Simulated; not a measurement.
# V_Mg (−2) in a 72-atom cell of MgH2 (P4_2/mnm), part 2 of 2

Wanted: the geometry of V_Mg at charge −2 in MgH2 (P4_2/mnm), and the states that it brings. We take a cell of 72 host atoms with 1 Mg taken out.

Plane-wave PAW DFT, PBEsol; relaxation and single points of a defect supercell at fixed charge in a uniform background.

So far: Set-up; Relaxation, PBEsol.

**3. Single point**

Level of this step: plane-wave PAW DFT, PBEsol; single point of a charged defect supercell on the structure relaxed with PBEsol.

The relaxed structure is kept and the sampling changed to a 2×2×2 shifted mesh. This run also reports how far each state near the gap is spread.

The sampling is now a 2×2×2 shifted mesh.

Contents of qm2.point/input.yaml:

```yaml
crystal:
  checkpoint: "../qm2.relax.run"
  host: checkpoint
total_charge: -2
basis:
  ecutwfc: 420
  xc_grid: 2
hamiltonian:
  xc: pbesol
kpoints:
  mp_grid: { grid: [2, 2, 2], shift: [0.5, 0.5, 0.5] }
scf:
  occupations: { method: fermi_dirac, width: 0.01 }
  max_iter: 80
output:
  forces: true
  eigenvalues: true
  charged_corrections:
    epsilon: [4.16, 4.16, 4.21]
    static_epsilon: [11.89, 11.89, 8.5]
    defect_position: [0.5, 0.5, 0.666667]
  eigenstates: { localisation: true }
  populations: true
  band_densities: [{ bands: [v1, v1] }, { bands: [c1, c1] }]
  write_density: true
  write_potential: true
  volumetric_format: npy
  elf: true
checkpoint:
  read: "../qm2.relax.run"
  write: "../qm2.point.run"
  compress: false
  write_wavefunctions: false
  write_every: 100000
```

The run is started by

```bash
dft run input.yaml --threads 4 --pin off --max-ram 7536MiB --backend cpu --events-out ev --progress --plain --runs-dir out
```

Numbers of over 12 decimals in the logs are rounded to 6 here.

Log:

```text
[...]
crystal.checkpoint: the structure is that of <dir>, a `relax` run, at its step 5: its result, under pbesol at a charge of -2 e; 71 atoms read, 0 with a starting moment; crystal.structure_sha256 for this input is
[...]
Crystal: 71 atoms, lattice volume = 723.489 Å³
Basis set: ecut = 420 eV, 14111 PW (Γ), exchange–correlation on 120×120×128 points (8 copies of the dense FFT grid, shifted against one another)
Bands: 211, of which v1, the nominal top of the filled ones, is band 140 counted from 1 (139 counted from 0)
Symmetry: 1 space group operations
[...]
k-points: 4 of 8 (time reversal used)
[...]
iter 1 solved again at ethr=4.30e-8 eV; its pass at ethr=3.10e-3 eV (dr2=1.20e-4 eV) is discarded
[...]
SCF iter   4: F=-44731.034384 eV  HF=-44731.034384 eV  |F-HF|=8.73e-11  |Δ(HF+E_count)|=   1.91e-7  Δρ=1.31e-6  dr2=8.67e-9  ethr=3.57e-11  ⟨swp⟩=20.5  Hψ=5800  notcnv=0
SCF 1 converged in 4 iterations: F = -44731.034384 eV  dr2 = 8.67e-9
[...]
SCF converged after 4 iterations
Free energy (F): -44731.034384 eV
[...]
Internal energy: -44731.034384 eV  (E = F + TS)
E sigma→0 (E₀):  -44731.034384 eV
Fermi energy:    3.722662 eV
[...]
--- Forces (eV/Å), atoms counted from 1 ---
  atom   1  Mg    -0.00040379    -0.00017122    -0.00122120
  atom   2  Mg    -0.00006135    -0.00030805     0.00034711
  [... 12 atoms left out ...]
  atom  15  H     -0.00059171     0.00040356    -0.00675682
  [... 12 atoms left out ...]
  atom  28  H     -0.00046796    -0.00306479     0.00062814
  [... 5 atoms left out ...]
  atom  34  H      0.00160785     0.00357255     0.00107729
  [... 13 atoms left out ...]
  atom  48  H     -0.00356628    -0.00231165     0.00122945
  [... 5 atoms left out ...]
  atom  54  H      0.00247678     0.00185986     0.00204020
  [... 1 atom left out ...]
  atom  56  Mg    -0.00088965    -0.00012129     0.00455994
  [... 4 atoms left out ...]
  atom  61  Mg     0.00274116     0.00322153     0.00228373
  atom  62  Mg    -0.00100816     0.00056699    -0.00578599
  [... 4 atoms left out ...]
  atom  67  Mg     0.00093264     0.00065206    -0.00010618
  [... 2 atoms left out ...]
  atom  70  H     -0.00012307    -0.00037350     0.00361647
  [... 1 atom left out ...]
  max |Σ_I F_I| component: 9.37e-7 eV/Å
[...]
F Makov-Payne    = n/a  (the rows are of the electrons' constant alone; dft place-levels tells what screens the charge)
[...]
--- Band table (eV) ---
[...]
[... further k-points left out ...]
--- Löwdin populations: 71 sites ---
  site symbol       q [e]
     0     Mg      8.5694
     1     Mg      8.5766
  [... 12 atoms left out ...]
    14      H      1.6292
  [... 12 atoms left out ...]
    27      H      1.6550
  [... 5 atoms left out ...]
    33      H      1.6548
  [... 13 atoms left out ...]
    47      H      1.6550
  [... 5 atoms left out ...]
    53      H      1.6546
  [... 1 atom left out ...]
    55     Mg      8.5859
  [... 4 atoms left out ...]
    60     Mg      8.5769
    61     Mg      8.5859
  [... 4 atoms left out ...]
    66     Mg      8.5769
  [... 2 atoms left out ...]
    69      H      1.6293
  [... 1 atom left out ...]
  spilling = 0.007843 (of n_electrons = 280.000000)
--- Band densities, each state counted as filled ---
  window                                       electrons  max residual (eV)  cut levels
  bands: [v1, v1]                               2.000000             3.1e-9           0
  bands: [c1, c1]                               2.000000             2.0e-4           0
```

Wall time 40 s (4 threads of Arm Neoverse V1, shared host); peak memory 2.8 GiB; 2.5 min of CPU time.

Under PBEsol at a 2×2×2 shifted mesh the largest force component on this structure is 0.01 eV/Å.

States next to the filling edge at the first k-point, on the run's own zero (eigenstates.tsv). The participation number counts the atoms that a state is spread over, of 71; bands count from 0.

```csv
spin,band,energy (eV),occupation,participation,largest share on,share
both,134,1.477,2.00,19.6,H70,0.10
both,135,1.556,2.00,29.2,H15,0.07
both,136,1.675,2.00,24.3,H70,0.12
both,137,1.713,2.00,12.3,H28,0.14
both,138,1.818,2.00,14.1,H34,0.13
both,139,1.978,2.00,15.8,H15,0.16
both,140,5.431,0.00,66.4,Mg1,0.02
both,141,6.039,0.00,44.2,Mg32,0.04
both,142,6.102,0.00,52.9,Mg2,0.04
both,143,6.224,0.00,60.7,H64,0.02
both,144,6.572,0.00,52.1,H11,0.03
```

Under PBEsol at the first k-point of a 2×2×2 shifted mesh, the highest filled state is spread over 16 of 71 atoms, and the lowest empty one, 3.45 eV above it, is spread over 66 of 71 atoms.

Löwdin populations of the atoms near the centre, and their excess over far atoms of the same element, which can also hold differences between inequivalent host sites (the log counts sites from 0):

```csv
atom,distance from the centre (Å),electrons,excess
H70,1.94,1.629,-0.052
H15,1.95,1.629,-0.052
H54,2.12,1.655,-0.027
H48,2.12,1.655,-0.027
H34,2.13,1.655,-0.027
H28,2.13,1.655,-0.026
Mg62,2.92,8.586,0.010
Mg56,2.93,8.586,0.010
```

Smooth density of the highest filled band in the ab plane at fractional z = 0.667, through the centre, with atoms of Mg and H within 0.45 Å of it.

Ten steps, logarithmic in the rise over the least value, from '_' (0.00 Å⁻³) to '@' (0.28 Å⁻³), each cell a mean:
```
________________________________________........__
______________..::::..________________..::--::::..
____________..--====::..______________..--====::..
____________::--++==::..______________..--++==::..
__________....::----..______..::::::..__::----::..
______..............______..::==++++==::__......__
____::----::..____________::==**####**==..________
__..--++++--..____________::++%%@@%%##==::________
__..--====::..____________::++%%@@%%**==::________
__..::--::..______________..--++##**++--..________
____......__________________..--====--..__________
______________________________........____________
____________..::::::..____________________________
__________..--==++++--..________________..::....__
__________::++##%%%%++--..____________..--==--::__
________..--++%%@@@@**==..____________::==++==::__
__________--++##%%%%**--..____________..--==--..__
__________::==++****==::..__________....::::..____
__..::::....::--==--::..______..::::........______
__..--====::__......________..--====::..__________
..::--++++::..______________..--++==::..__________
__..------::..______________..::----..____________
__....::::..__________________......______________
______..__________________________________________
```
Columns run along a (9.0 Å), rows up along b (9.0 Å). Atoms in or near the plane, at fractional coordinates: Mg at (0.00, 0.00), H at (0.35, 0.35), H at (0.15, 0.15), Mg at (0.00, 0.50), H at (0.34, 0.85), H at (0.15, 0.66), Mg at (0.50, 0.00), H at (0.85, 0.34), H at (0.66, 0.15), H at (0.85, 0.85), H at (0.65, 0.65).

Smooth density of the lowest empty band in the ab plane at fractional z = 0.667, through the centre, with atoms of Mg and H within 0.45 Å of it.

Values in units of 1e-3 Å⁻³, 13 rows by 16 columns, each cell a mean:
```
3.3 4.9 4.3 2.3 1.2 1.8 3.2 3.2 4.6 6.5 5.7 2.8 1.4 1.2 1.6 1.8
3.8 5.6 5.2 3.7 2.1 0.8 1.3 3.2 5.4 6.8 5.7 3.6 2.1 1.4 0.7 1.7
1.9 3.0 4.2 4.6 3.7 2.1 1.0 1.5 2.5 3.2 3.2 2.5 2.1 2.3 1.5 1.2
1.4 1.2 2.4 3.6 3.6 2.6 1.5 1.0 1.1 1.2 1.1 0.8 1.8 3.1 3.2 2.4
3.4 1.4 0.8 1.6 2.1 2.1 1.5 1.0 0.8 0.9 1.3 0.9 2.3 4.6 6.1 5.6
3.5 3.0 2.0 1.2 1.2 1.2 1.1 0.8 0.6 0.7 0.8 1.1 2.2 4.7 7.2 5.5
5.3 4.7 4.5 2.1 1.1 0.8 0.7 0.6 0.6 0.7 0.9 1.0 1.4 3.1 4.4 4.0
5.2 7.5 5.9 3.0 1.3 1.0 0.8 0.7 0.8 1.1 1.4 1.4 1.1 1.2 2.3 3.2
4.0 5.3 4.7 2.9 1.0 1.0 1.1 0.8 0.9 1.4 2.1 2.6 2.3 1.5 0.8 2.1
1.6 2.3 2.8 2.2 1.2 1.3 1.6 1.4 1.1 1.2 2.1 3.5 4.1 3.4 1.9 1.3
1.6 1.0 2.0 2.3 2.7 3.7 4.2 3.6 2.3 1.1 1.3 2.9 4.3 4.7 4.2 2.9
2.3 1.0 0.9 1.5 2.9 5.2 7.3 6.4 4.0 2.4 0.9 1.2 2.7 4.6 6.0 4.8
3.1 2.0 1.9 1.3 1.9 4.1 6.0 4.7 4.6 3.5 3.1 1.5 1.6 3.0 4.3 3.3
```
Columns run along a (9.0 Å), rows up along b (9.0 Å). Atoms in or near the plane, at fractional coordinates: Mg at (0.00, 0.00), H at (0.35, 0.35), H at (0.15, 0.15), Mg at (0.00, 0.50), H at (0.34, 0.85), H at (0.15, 0.66), Mg at (0.50, 0.00), H at (0.85, 0.34), H at (0.66, 0.15), H at (0.85, 0.85), H at (0.65, 0.65).

Electrostatic potential energy in the ab plane at fractional z = 0.667, through the centre, with atoms of Mg and H within 0.45 Å of it. With pseudopotentials it is smooth inside the atoms' cores, unlike the true potential.

Ten even steps from '0' (-45 eV) to '9' (9 eV), each cell a mean:
```
0268999998610048999999840
4688999998864578999998875
8889999845888889999975788
9999999723899999999961699
9999999878999999999987899
9999998999999999999999999
9998889999999999889999999
9983489999999997369999999
8883489999999997269999988
6788899999999999899999887
1378999999999999999999862
0168999999999999999998730
0268999999999999999999840
4678999999999999999999874
8889999967999999999986788
9999999822999999999960589
9999999877999999999986899
9999999999999999998899999
9998899999999999888999999
9985489999999998468999999
8883389999988887159999988
6788899999876788789999887
1478999998731268999999862
0168999998600037999999730
```
Columns run along a (9.0 Å; values clipped at the 3rd and 97th percentile), rows up along b (9.0 Å). Atoms in or near the plane, at fractional coordinates: Mg at (0.00, 0.00), H at (0.35, 0.35), H at (0.15, 0.15), Mg at (0.00, 0.50), H at (0.34, 0.85), H at (0.15, 0.66), Mg at (0.50, 0.00), H at (0.85, 0.34), H at (0.66, 0.15), H at (0.85, 0.85), H at (0.65, 0.65).

From the caveats of place-levels on the PBEsol run of this state at a 2×2×2 shifted mesh, each cut to its opening words:

- charge −2: it parts from the run at its places by a charge that spreads by about 2.8 Å along one vector (1.6 Å or more is wide), by its potential at epsilon [4.16, 4.16, [...]
- charge −2: its displacements don't fall off away from the defect: farther atoms stand 0.01 Å off the host's places

**4. What came out**

```yaml
charge: −2
total_moment: none, the run has no spin polarisation
energy_gained_in_the_first_finished_relaxation_of_this_state_as_set_up: 1.11 eV, from the randomly displaced start
largest_displacement_from_the_ideal_sites: 0.18 Å
atoms_nearest_to_the_centre: H 1.94, H 1.95, H 2.12, H 2.12, H 2.13, H 2.13 Å
highest_filled_state_at_the_first_k_point: spread over 16 of 71 atoms
lowest_empty_state_at_the_first_k_point: 3.45 eV above it, spread over 66 of 71 atoms
```

In words: At charge −2 the cell relaxes by 1.11 eV from its start (a figure that depends in part on that start) in its first finished relaxation; after the last one (PBEsol) atoms stand up to 0.18 Å from the ideal sites; at the first k-point the highest filled state is spread over 16 of 71 atoms and the lowest empty one lies 3.45 eV above it. place-levels (PBEsol) holds charge −2 at 0 μB, and puts (−1/−2) at 0.87 eV (no change of the lowest state) above the valence top, with a gap of 3.47 eV. The energy fell by 1.113 eV from the randomly displaced start; against the sites as typed, H28 ends farthest off, by 0.18 Å, once the mean shift is taken out. Against a neutral run at the same places, place-levels reads the difference in charge as wide (2.76 Å where it is widest against the cell, wide from 1.55 Å); the carrier so read can be that of either run. Limits: the images are only 9.0 Å apart; PBEsol makes the gap too small and tends to spread out bound carriers.

[Logs are printed without paths, hosts, clocks, repeated set-up lines and the standing remarks that a program may print on its own settings, such as how far it seeks lower states.]

[Hosts, paths, dates, database ids (printed as entryN), source tags and the programs' standing remarks are cut or masked in the printed files.]

[A defect's name tells the site on which it was built; relaxed atoms can leave that site.]

[For some hosts the program warned that the k-mesh of the response run may be too coarse for force constants and the static dielectric constant; such warnings are not shown here.]
